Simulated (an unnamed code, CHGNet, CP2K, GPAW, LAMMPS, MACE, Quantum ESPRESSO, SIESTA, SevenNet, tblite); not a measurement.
# Running amorphous 35Lu2O3-65HfO2 (mol %) (63 atoms) with CP2K

How do the settings of CP2K change the result for amorphous 35Lu2O3-65HfO2 (mol %) (63 atoms)? A plane-wave run serves as the yardstick.

Calculated with CP2K 2026.2; the method is named at each step.

**1. The starting structure**

The cell holds 63 atoms: 12 Lu, 11 Hf and 40 O. Its edges and angles: a = 9.589 Å, b = 9.589 Å, c = 9.589 Å, α = 90.0°, β = 90.0°, γ = 90.0°. 63 atoms (12 Er, 11 Zr, 40 O) placed at random at 6.84 g/cm³, melted at 5000 K for 10 ps at fixed volume with the Morse and Coulomb pair potential with partial charges (Pedone, Malavasi, Menziani, Cormack and Segre, J. Phys. Chem. B 110, 11780 (2006)). Quenched from 5000 K to 300 K at 10 K/ps and fixed volume, held 10 ps at zero pressure, then minimised at fixed cell. Then Er was replaced by Lu, Zr was replaced by Hf and the cell scaled by 1.003 (the potential has no terms for the new elements, so the cell is a start for a DFT relaxation).

The yardstick, on the same geometry:

```
method                                           : Kohn-Sham DFT, PBE, SSSP efficiency 1.3.0 pseudopotentials, plane waves (Quantum ESPRESSO 7.5); sssp-pbe-1.3.0-efficiency, cutoffs 60/480 Ry, Γ point
r.m.s. force component                           : 0.3522 eV/Å
longest force                                    : 1.396 eV/Å
pressure                                         : -7.721 GPa
gap (highest filled to lowest empty level) : 3.332 eV
time                                             : 4.1 min on 4 MPI ranks of Arm Neoverse V1, shared host
CPU time                                         : 16 min
```

**2. PBE, DZVP-MOLOPT-SR, 600/50 Ry, diagonalisation**

Method: Kohn-Sham DFT, PBE, GTH-PBE pseudopotentials, Gaussian and plane waves, DZVP-MOLOPT-SR-GTH, diagonalisation.

File input.inp:

```
&GLOBAL
  PROJECT cell
  RUN_TYPE ENERGY_FORCE
  PRINT_LEVEL LOW
&END GLOBAL
&FORCE_EVAL
  METHOD QS
  STRESS_TENSOR ANALYTICAL
  &DFT
    BASIS_SET_FILE_NAME BASIS_MOLOPT
    BASIS_SET_FILE_NAME BASIS_MOLOPT_UCL
    POTENTIAL_FILE_NAME GTH_POTENTIALS
    &MGRID
      CUTOFF 600
      REL_CUTOFF 50
      NGRIDS 5
    &END MGRID
    &QS
      EPS_DEFAULT 1.0E-12
    &END QS
    &SCF
      SCF_GUESS ATOMIC
      EPS_SCF 5.0E-06
      MAX_SCF 200
      ADDED_MOS 14
      &DIAGONALIZATION
        ALGORITHM STANDARD
      &END DIAGONALIZATION
      &SMEAR ON
        METHOD FERMI_DIRAC
        ELECTRONIC_TEMPERATURE [K] 580
      &END SMEAR
      &MIXING
        METHOD BROYDEN_MIXING
        ALPHA 0.3
        NBROYDEN 12
      &END MIXING
      &PRINT
        &RESTART OFF
        &END RESTART
      &END PRINT
    &END SCF
    &XC
      &XC_FUNCTIONAL PBE
      &END XC_FUNCTIONAL
    &END XC
    &PRINT
      &MULLIKEN ON
      &END MULLIKEN
      &HIRSHFELD ON
        SHAPE_FUNCTION DENSITY
      &END HIRSHFELD
      &MO ON
        EIGENVALUES T
        OCCUPATION_NUMBERS T
        MO_INDEX_RANGE 325 348
        &EACH
          QS_SCF 0
        &END EACH
        ADD_LAST NUMERIC
      &END MO
    &END PRINT
  &END DFT
  &SUBSYS
    &CELL
      A 9.58924 0.00000 0.00000
      B 0.00000 9.58924 0.00000
      C 0.00000 0.00000 9.58924
    &END CELL
    &COORD
      SCALED
      Lu 0.32385 0.33580 0.25726
      Lu 0.95014 0.65268 0.86800
      Lu 0.19646 0.32667 0.91361
      Lu 0.30220 0.81252 0.75970
      Lu 0.08054 0.45386 0.53888
      Lu 0.94181 0.13166 0.43318
      Lu 0.64948 0.32819 0.46030
      Lu 0.41059 0.05070 0.01050
      Lu 0.77561 0.70392 0.56273
      Lu 0.62971 0.76164 0.92305
      Lu 0.93880 0.47022 0.23007
      Lu 0.30617 0.61011 0.05521
      Hf 0.93189 0.98260 0.72345
      Hf 0.57805 0.13196 0.74070
      Hf 0.55620 0.99906 0.34052
      Hf 0.24076 0.76163 0.40849
      Hf 0.55746 0.63480 0.30549
      Hf 0.77154 0.11615 0.09887
      Hf 0.27792 0.16187 0.57808
      Hf 0.08059 0.93515 0.04685
      Hf 0.91821 0.80766 0.29969
      Hf 0.61978 0.41710 0.02985
      Hf 0.42301 0.49095 0.64713
      O 0.07898 0.86102 0.82762
      O 0.53898 0.63675 0.09125
      O 0.61804 0.19466 0.95557
      O 0.13965 0.42025 0.13761
      O 0.94953 0.89419 0.51061
      O 0.40304 0.38823 0.01623
      O 0.57804 0.41900 0.24993
      O 0.44318 0.81803 0.34875
      O 0.13734 0.86323 0.25200
      O 0.18395 0.12139 0.02072
      O 0.36172 0.14654 0.78366
      O 0.52112 0.93609 0.82193
      O 0.40638 0.34657 0.47909
      O 0.89805 0.03986 0.93700
      O 0.71145 0.85420 0.39166
      O 0.81382 0.32804 0.09910
      O 0.24097 0.36826 0.68450
      O 0.45697 0.63615 0.80521
      O 0.57911 0.34523 0.69684
      O 0.42020 0.12556 0.23051
      O 0.93116 0.57222 0.65677
      O 0.77164 0.10689 0.64528
      O 0.25922 0.93373 0.55353
      O 0.78055 0.62769 0.29359
      O 0.04895 0.63941 0.37977
      O 0.15674 0.56314 0.89144
      O 0.62526 0.95220 0.11886
      O 0.92661 0.01370 0.21353
      O 0.49971 0.09260 0.53402
      O 0.88473 0.36038 0.43189
      O 0.58238 0.58064 0.51539
      O 0.33402 0.58585 0.29200
      O 0.71283 0.14803 0.31713
[... 3 atom lines left out ...]
      O 0.94806 0.75780 0.08282
      O 0.15549 0.24387 0.41029
      O 0.74927 0.55622 0.92803
      O 0.79476 0.81519 0.76418
    &END COORD
    &KIND Lu
      BASIS_SET DZVP-MOLOPT-SR-GTH-q25
      POTENTIAL GTH-PBE-q25
    &END KIND
    &KIND Hf
      BASIS_SET DZVP-MOLOPT-SR-GTH-q12
      POTENTIAL GTH-PBE-q12
    &END KIND
    &KIND O
      BASIS_SET DZVP-MOLOPT-SR-GTH-q6
      POTENTIAL GTH-PBE-q6
    &END KIND
  &END SUBSYS
  &PRINT
    &FORCES ON
    &END FORCES
    &STRESS_TENSOR ON
    &END STRESS_TENSOR
  &END PRINT
&END FORCE_EVAL
```

Run with:

```console
> OMP_NUM_THREADS=1 mpirun -np 4 cp2k.psmp -i input.inp > output.txt
```

Numbers of over 12 decimals in the logs are rounded to 6 here.

The log of the run:

```text
CP2K| version string:                                       CP2K version 2026.2
 CP2K| Input file name                                                 input.inp
 GLOBAL| Basis set file name                                        BASIS_MOLOPT
 GLOBAL| Potential file name                                      GTH_POTENTIALS
 GLOBAL| Run type                                                   ENERGY_FORCE
 GLOBAL| Total number of message passing processes                             4
 GLOBAL| Number of threads for this process                                    1
 TOTAL NUMBERS AND MAXIMUM NUMBERS
  Total number of            - Atomic kinds:                                   3
                             - Atoms:                                         63
                             - Shell sets:                                    63
                             - Shells:                                       408
                             - Primitive Cartesian functions:                350
                             - Cartesian basis functions:                   1573
                             - Spherical basis functions:                   1310
  Maximum angular momentum of- Orbital basis functions:                        4
                             - Local part of the GTH pseudopotential:          2
                             - Non-local part of the GTH pseudopotential:      4
 SCF PARAMETERS         Density guess:                                    ATOMIC
                        max_scf:                                             200
                        eps_scf:                                        5.00E-06
                        added MOs                                        14    0
                        Mixing method:                            BROYDEN_MIXING
                                                charge density mixing in g-space
                        Smear method:                                FERMI_DIRAC
                        Electronic temperature [K]:                        580.0
                        Electronic temperature [a.u.]:                  1.84E-03
                        Accuracy threshold:                             1.00E-10
 Extrapolation method: initial_guess
 Number of electrons:                                                        672
 Number of occupied orbitals:                                                336
 Number of molecular orbitals:                                               350
 Number of orbital functions:                                               1310
 Number of independent orbital functions:                                   1310
 SCF WAVEFUNCTION OPTIMIZATION
  Step     Update method      Convergence         Total energy    Change
     1 NoMix/Diag. 0.30E+00    2.42817290     -4341.0717630833 -4.34E+03
     2 Broy./Diag. 0.30E+00    0.34623716     -4280.6262912876  6.04E+01
     3 Broy./Diag. 0.30E+00    0.08333433     -4339.6258893751 -5.90E+01
     4 Broy./Diag. 0.30E+00    0.03704671     -4343.0524570022 -3.43E+00
[...]
13 Broy./Diag. 0.30E+00    0.00000588     -4340.7252341801 -1.47E-03
    14 Broy./Diag. 0.30E+00    0.00000307     -4340.7253463194 -1.12E-04
  *** SCF run converged in    14 steps ***
  Electronic density on regular grids:       -671.9999999999        0.0000000001
  Core density on regular grids:              671.9999999996       -0.0000000004
  Total charge density on r-space grids:       -0.0000000002
  Total charge density g-space grids:          -0.0000000002
  Overlap energy of the core charge distribution:               7.54343e-08
  Self energy of the core charge distribution:              -6723.520639
  Core Hamiltonian energy:                                   1841.707236
  Hartree energy:                                            1029.033697
  Exchange-correlation energy:                               -487.945641
  Electronic entropic energy:                                  -0.000000
  Fermi energy:                                                 0.289721
  Total energy:                                             -4340.725346
  Total energy (extrapolated to T->0):                      -4340.725346
 MO| EIGENVALUES AND OCCUPATION NUMBERS
 MO|
 MO|  Index      Eigenvalue [a.u.]        Eigenvalue [eV]             Occupation
 MO|    325               0.197721               5.380256               2.000000
 MO|    326               0.199708               5.434333               2.000000
 MO|    327               0.201301               5.477678               2.000000
[...]
MO|    347               0.392204              10.672415               0.000000
 MO|    348               0.393353              10.703685               0.000000
 MO| Sum:                                                             672.000000
 MO| E(Fermi):            0.289721 a.u.          7.883708 eV
 !-----------------------------------------------------------------------------!
                     Mulliken Population Analysis
 #  Atom  Element  Kind  Atomic population                           Net charge
       1     Lu       1         24.159872                              0.840128
       2     Lu       1         24.303642                              0.696358
       3     Lu       1         24.151016                              0.848984
[...]
62     O        3          6.561703                             -0.561703
      63     O        3          6.568485                             -0.568485
 # Total charge                            672.000000                 -0.000000
 !-----------------------------------------------------------------------------!
 !-----------------------------------------------------------------------------!
                           Hirshfeld Charges
  #Atom  Element  Kind  Ref Charge     Population                    Net charge
      1       Lu     1      25.000         24.199                         0.801
      2       Lu     1      25.000         24.263                         0.737
      3       Lu     1      25.000         24.082                         0.918
[...]
62       O      3       6.000          6.445                        -0.445
     63       O      3       6.000          6.383                        -0.383
  Total Charge                                                            0.002
 !-----------------------------------------------------------------------------!
 ENERGY| Total FORCE_EVAL ( QS ) energy [hartree]          -4340.725296
 FORCES| Atomic forces [hartree/bohr]
 FORCES|   Atom     x               y               z               |f|
 FORCES|      1  1.60854588E-02 -1.63469064E-02  1.07911891E-02   2.53458695E-02
 FORCES|      2  2.32637837E-02 -2.01698952E-03 -3.97705266E-03   2.36873137E-02
 FORCES|      3  2.92749368E-04 -2.66109989E-03  9.97563785E-03   1.03286255E-02
[...]
FORCES|     62 -1.14261996E-02 -7.16477145E-03  9.24402822E-03   1.63506589E-02
 FORCES|     63 -1.96131752E-03 -1.71588048E-02 -6.97382311E-03   1.86254008E-02
 FORCES| Sum     4.14566310E-02 -3.45152429E-02 -1.79448200E-02
 FORCES| Total atomic force                                       5.68504249E-02
 STRESS| Analytical stress tensor [bar]
 STRESS|                        x                   y                   z
 STRESS|      x       -9.22678338007E+04  -1.47296753959E+04   7.40826586271E+03
 STRESS|      y       -1.47296753959E+04  -1.04473598898E+05  -2.22314622225E+04
 STRESS|      z        7.40826586271E+03  -2.22314622225E+04  -9.65025348519E+04
 STRESS| 1/3 Trace                                            -9.77479891834E+04
```

Banners, paths, timers and routine set-up lines are dropped from the logs unmarked, and long logs keep their key lines alone; longer cuts are marked.

Compared with the plane-wave run:

| Item | Value |
| --- | --- |
| r.m.s. force component | 0.42 eV/Å |
| r.m.s. difference of force components | 239.9 meV/Å |
| longest difference of force vectors | 1175 meV/Å |
| force difference over r.m.s. force | 68.13 % |
| slope of forces against the reference's | 0.979 |
| correlation of force components | 0.8209 |
| gap (highest filled to lowest empty level) | 3.316 eV |
| gap difference | -0.0163 eV |
| pressure | -9.775 GPa |
| pressure difference | -2.054 GPa |

This run lies far from the reference in forces at the same functional.

Length of the force difference by element (eV/Å):

```tsv
element	atoms	mean	most
Hf	11	0.081	0.15
Lu	12	0.84	1.2
O	40	0.19	0.37
```

Levels nearest the highest filled one (eV from it): -0.75, -0.69, -0.65, -0.63, -0.58, -0.52, -0.45, -0.42, -0.37, -0.28, -0.18, 0.00, 3.32, 3.47, 3.93, 4.04, 4.08, 4.16, 4.24, 4.30, 4.37, 4.48, 4.54, 4.58.

A closer look about Lu2, whose charge lies farthest from its element's mean: 11 atoms, nearest first, numbered in the order of the input, with positions taken from that point.

```tsv
atom	x	y	z	distance (Å)	bonds	Hirshfeld charge (e)	Fx	Fy	Fz (eV/Å)
Lu2	0.00	0.00	0.00	0.00	6	0.74	1.20	-0.10	-0.20
O49	1.98	-0.86	0.22	2.17	3	-0.47	-0.10	-0.38	0.14
O44	-0.18	-0.77	-2.03	2.18	3	-0.46	0.10	-0.30	-0.32
O62	-1.93	-0.92	0.58	2.21	3	-0.45	-0.59	-0.37	0.48
O60	-0.02	1.01	2.06	2.29	3	-0.43	-0.02	0.00	0.21
O63	-1.49	1.56	-1.00	2.37	4	-0.38	-0.10	-0.88	-0.36
O24	1.24	2.00	-0.39	2.38	4	-0.38	-0.04	-0.22	0.07
Lu10	-3.07	1.04	0.53	3.29	6	0.86	0.50	0.95	0.57
Lu9	-1.67	0.49	-2.93	3.41	6	0.90	1.21	-0.50	0.59
Hf20	1.25	2.71	1.72	3.44	7	0.53	0.42	0.46	-0.14
Hf13	-0.18	3.16	-1.39	3.46	6	0.53	0.12	0.72	0.32
```

Forces lie 68 % from the reference's.

The difference per atom is largest on Lu (0.84 eV/Å on average, against 0.19 on O). The forces add up to 2.9 eV/Å instead of zero, usually a sign of too coarse a grid.

**3. PBE, DZVP-MOLOPT-SR, 600/50 Ry, TRS4 filter 1e-04, SCF 1e-05**

Method: Kohn-Sham DFT, PBE, GTH-PBE pseudopotentials, Gaussian and plane waves, DZVP-MOLOPT-SR-GTH, linear-scaling purification of the density matrix.

File input.inp:

```
&GLOBAL
  PROJECT cell
  RUN_TYPE ENERGY_FORCE
  PRINT_LEVEL LOW
&END GLOBAL
&FORCE_EVAL
  METHOD QS
  STRESS_TENSOR ANALYTICAL
  &DFT
    BASIS_SET_FILE_NAME BASIS_MOLOPT
    BASIS_SET_FILE_NAME BASIS_MOLOPT_UCL
    POTENTIAL_FILE_NAME GTH_POTENTIALS
    &MGRID
      CUTOFF 600
      REL_CUTOFF 50
      NGRIDS 5
    &END MGRID
    &QS
      EPS_DEFAULT 1.0E-10
      LS_SCF T
    &END QS
    &LS_SCF
      PURIFICATION_METHOD TRS4
      EPS_FILTER 1.0E-04
      EPS_SCF 1.0E-05
      MAX_SCF 60
      S_PRECONDITIONER ATOMIC
      MIXING_FRACTION 0.45
      REPORT_ALL_SPARSITIES F
    &END LS_SCF
    &XC
      &XC_FUNCTIONAL PBE
      &END XC_FUNCTIONAL
    &END XC
    &PRINT
      &MULLIKEN ON
      &END MULLIKEN
    &END PRINT
  &END DFT
  &SUBSYS
    &CELL
      A 9.58924 0.00000 0.00000
      B 0.00000 9.58924 0.00000
      C 0.00000 0.00000 9.58924
    &END CELL
    &COORD
      SCALED
[... 63 atom lines left out: the same atoms as in the first run ...]
    &END COORD
    &KIND Lu
      BASIS_SET DZVP-MOLOPT-SR-GTH-q25
      POTENTIAL GTH-PBE-q25
    &END KIND
    &KIND Hf
      BASIS_SET DZVP-MOLOPT-SR-GTH-q12
      POTENTIAL GTH-PBE-q12
    &END KIND
    &KIND O
      BASIS_SET DZVP-MOLOPT-SR-GTH-q6
      POTENTIAL GTH-PBE-q6
    &END KIND
  &END SUBSYS
  &PRINT
    &FORCES ON
    &END FORCES
    &STRESS_TENSOR ON
    &END STRESS_TENSOR
  &END PRINT
&END FORCE_EVAL
```

The log of the run:

```text
CP2K| version string:                                       CP2K version 2026.2
 CP2K| Input file name                                                 input.inp
 GLOBAL| Basis set file name                                        BASIS_MOLOPT
 GLOBAL| Potential file name                                      GTH_POTENTIALS
[... lines left out ...]
 Re-scaling the density matrix to get the right number of electrons
[... lines left out ...]
 SCF run converged in     9 steps.
[... lines left out ...]
 ENERGY| Total FORCE_EVAL ( QS ) energy [hartree]          -4340.574830
[... lines left out ...]
 FORCES|      1  2.25771369E-02 -1.32207329E-02  1.77019465E-02   3.15891405E-02
 FORCES|      2  1.91253549E-02  1.10818193E-02  8.51400863E-03   2.36870062E-02
 FORCES|      3  8.64156731E-04 -4.68793294E-03 -2.61283542E-03   5.43602714E-03
[...]
FORCES|     62 -1.43351626E-02 -4.57013292E-03  1.38775434E-02   2.04687375E-02
 FORCES|     63 -4.62622395E-04 -1.69294936E-02 -4.28545812E-03   1.74696000E-02
 FORCES| Sum     4.14029812E-02 -3.44984125E-02 -1.76132431E-02
 FORCES| Total atomic force                                       5.66972103E-02
 STRESS| Analytical stress tensor [bar]
 STRESS|                        x                   y                   z
 STRESS|      x       -7.31287833919E+04  -1.57488983835E+04   9.97577568353E+03
 STRESS|      y       -1.57488983835E+04  -8.71701383034E+04  -2.44939060907E+04
 STRESS|      z        9.97577568353E+03  -2.44939060907E+04  -9.11164077898E+04
 STRESS| 1/3 Trace                                            -8.38051098284E+04
```

Hardware: 4 MPI ranks.

Against the reference:

```yaml
r_m_s_force_component: 0.4982 eV/Å
r_m_s_difference_of_force_components: 378.6 meV/Å
longest_difference_of_force_vectors: 1881 meV/Å
force_difference_over_r_m_s_force: 107.5 %
slope_of_forces_against_the_reference_s: 0.9227
correlation_of_force_components: 0.6523
pressure: -8.38 GPa
pressure_difference: -0.6598 GPa
energy_less_the_same_level_run_s: 64.99 meV/atom
r_m_s_force_difference_from_the_same_level_run: 287 meV/Å
```

This is a coarse setting, run to see what it loses.

Against the first run (68 %), the force difference from the reference is 107 % (9 SCF steps against 14).

The forces add up to 2.9 eV/Å instead of zero, usually a sign of too coarse a grid.

(Part 1 of 2 ends here.)

[Also dropped from logs without a mark: logging warnings of Python, and SIESTA's first energy breakdown and zero terms.]

[Logs are printed without paths, hosts, clocks, repeated set-up lines and the standing remarks that a program may print on its own settings, such as how far it seeks lower states.]

[Hosts, paths, dates, database ids (printed as entryN), source tags and the programs' standing remarks are cut or masked in the printed files.]
